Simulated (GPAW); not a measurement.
Computed results, one entry a study. Some values are withheld and marked by numbers in brackets.

### Bands by layer and vacuum level of the (110) face of fcc Sr (8-atom slab)

The cell holds 8 atoms: 8 Sr. Its edges and angles: a = 6.085 Å, b = 4.303 Å, c = 28.059 Å, α = 90.0°, β = 90.0°, γ = 90.0°. It derives from Sr. How the cell was made: stoichiometric; both faces alike.; then relaxed. Regions: L1, 1 atom (1 Sr); L2, 1 atom (1 Sr); L3, 1 atom (1 Sr); mid, 2 atoms (2 Sr); rest, 3 atoms (3 Sr). Vacuum lies along c.

```xyz
8
Lattice="6.0847 0.0000 0.0000 0.0000 4.3025 0.0000 0.0000 0.0000 28.0589" Properties=species:S:1:pos:R:3
Sr    6.0847    0.0000   21.2497
Sr    3.0423    2.1513   19.2489
Sr    6.0847    0.0000   17.1730
Sr    3.0423    2.1513   15.1051
Sr    6.0847    0.0000   12.9538
Sr    3.0423    2.1513   10.8826
Sr    6.0847    0.0000    8.8097
Sr    3.0423    2.1513    6.8136
```

```yaml
method: DFT, PBEsol, PAW datasets of GPAW, plane waves, scalar-relativistic (and 1 further level or step)
program: GPAW 26.7.0
settings_of_one_run: cutoff 420 eV, 6×10×1 k-mesh, Fermi-Dirac occupations, smearing width 0.05 eV, gpaw pw, DOS method Gaussian, spectral half width 0.2 eV, supercell matrix ([1, 0, 0], [0, 1, 0], [0, 0, 1]), primitive lattice ([6.0847, 0.0, 0.0], [0.0, 4.302533, 0.0], [0.0, 0.0, 28.058864]) Å, weights of the smooth orbitals' Fourier coefficients, renormalised
cost: 3 runs, 40 min in all on 4 MPI ranks of Arm Neoverse V1, shared host (the runs of this entry)
work_function: [1]
states_held_at_the_top: 0.50 eV at Y (48 % on each face); 0.96 eV at Γ (45 % on each face); 1.01 eV at Γ (45 % on each face); 1.24 eV at X (47 % on each face)
```

**Question.** What are the withheld values?

[1] work function (Sr): 2.61 eV. The Fermi level of the (110) face of fcc Sr (8-atom slab) lies 2.61 eV below the vacuum.

[Logs are printed without paths, hosts, clocks, repeated set-up lines and the standing remarks that a program may print on its own settings, such as how far it seeks lower states.]

[Hosts, paths, dates, database ids (printed as entryN), source tags and the programs' standing remarks are cut or masked in the printed files.]

[Maps of the electrostatic potential energy from the unnamed code leave out the sawtooth potential of an applied field or a dipole correction, so their vacuum need not be flat; work functions include it.]
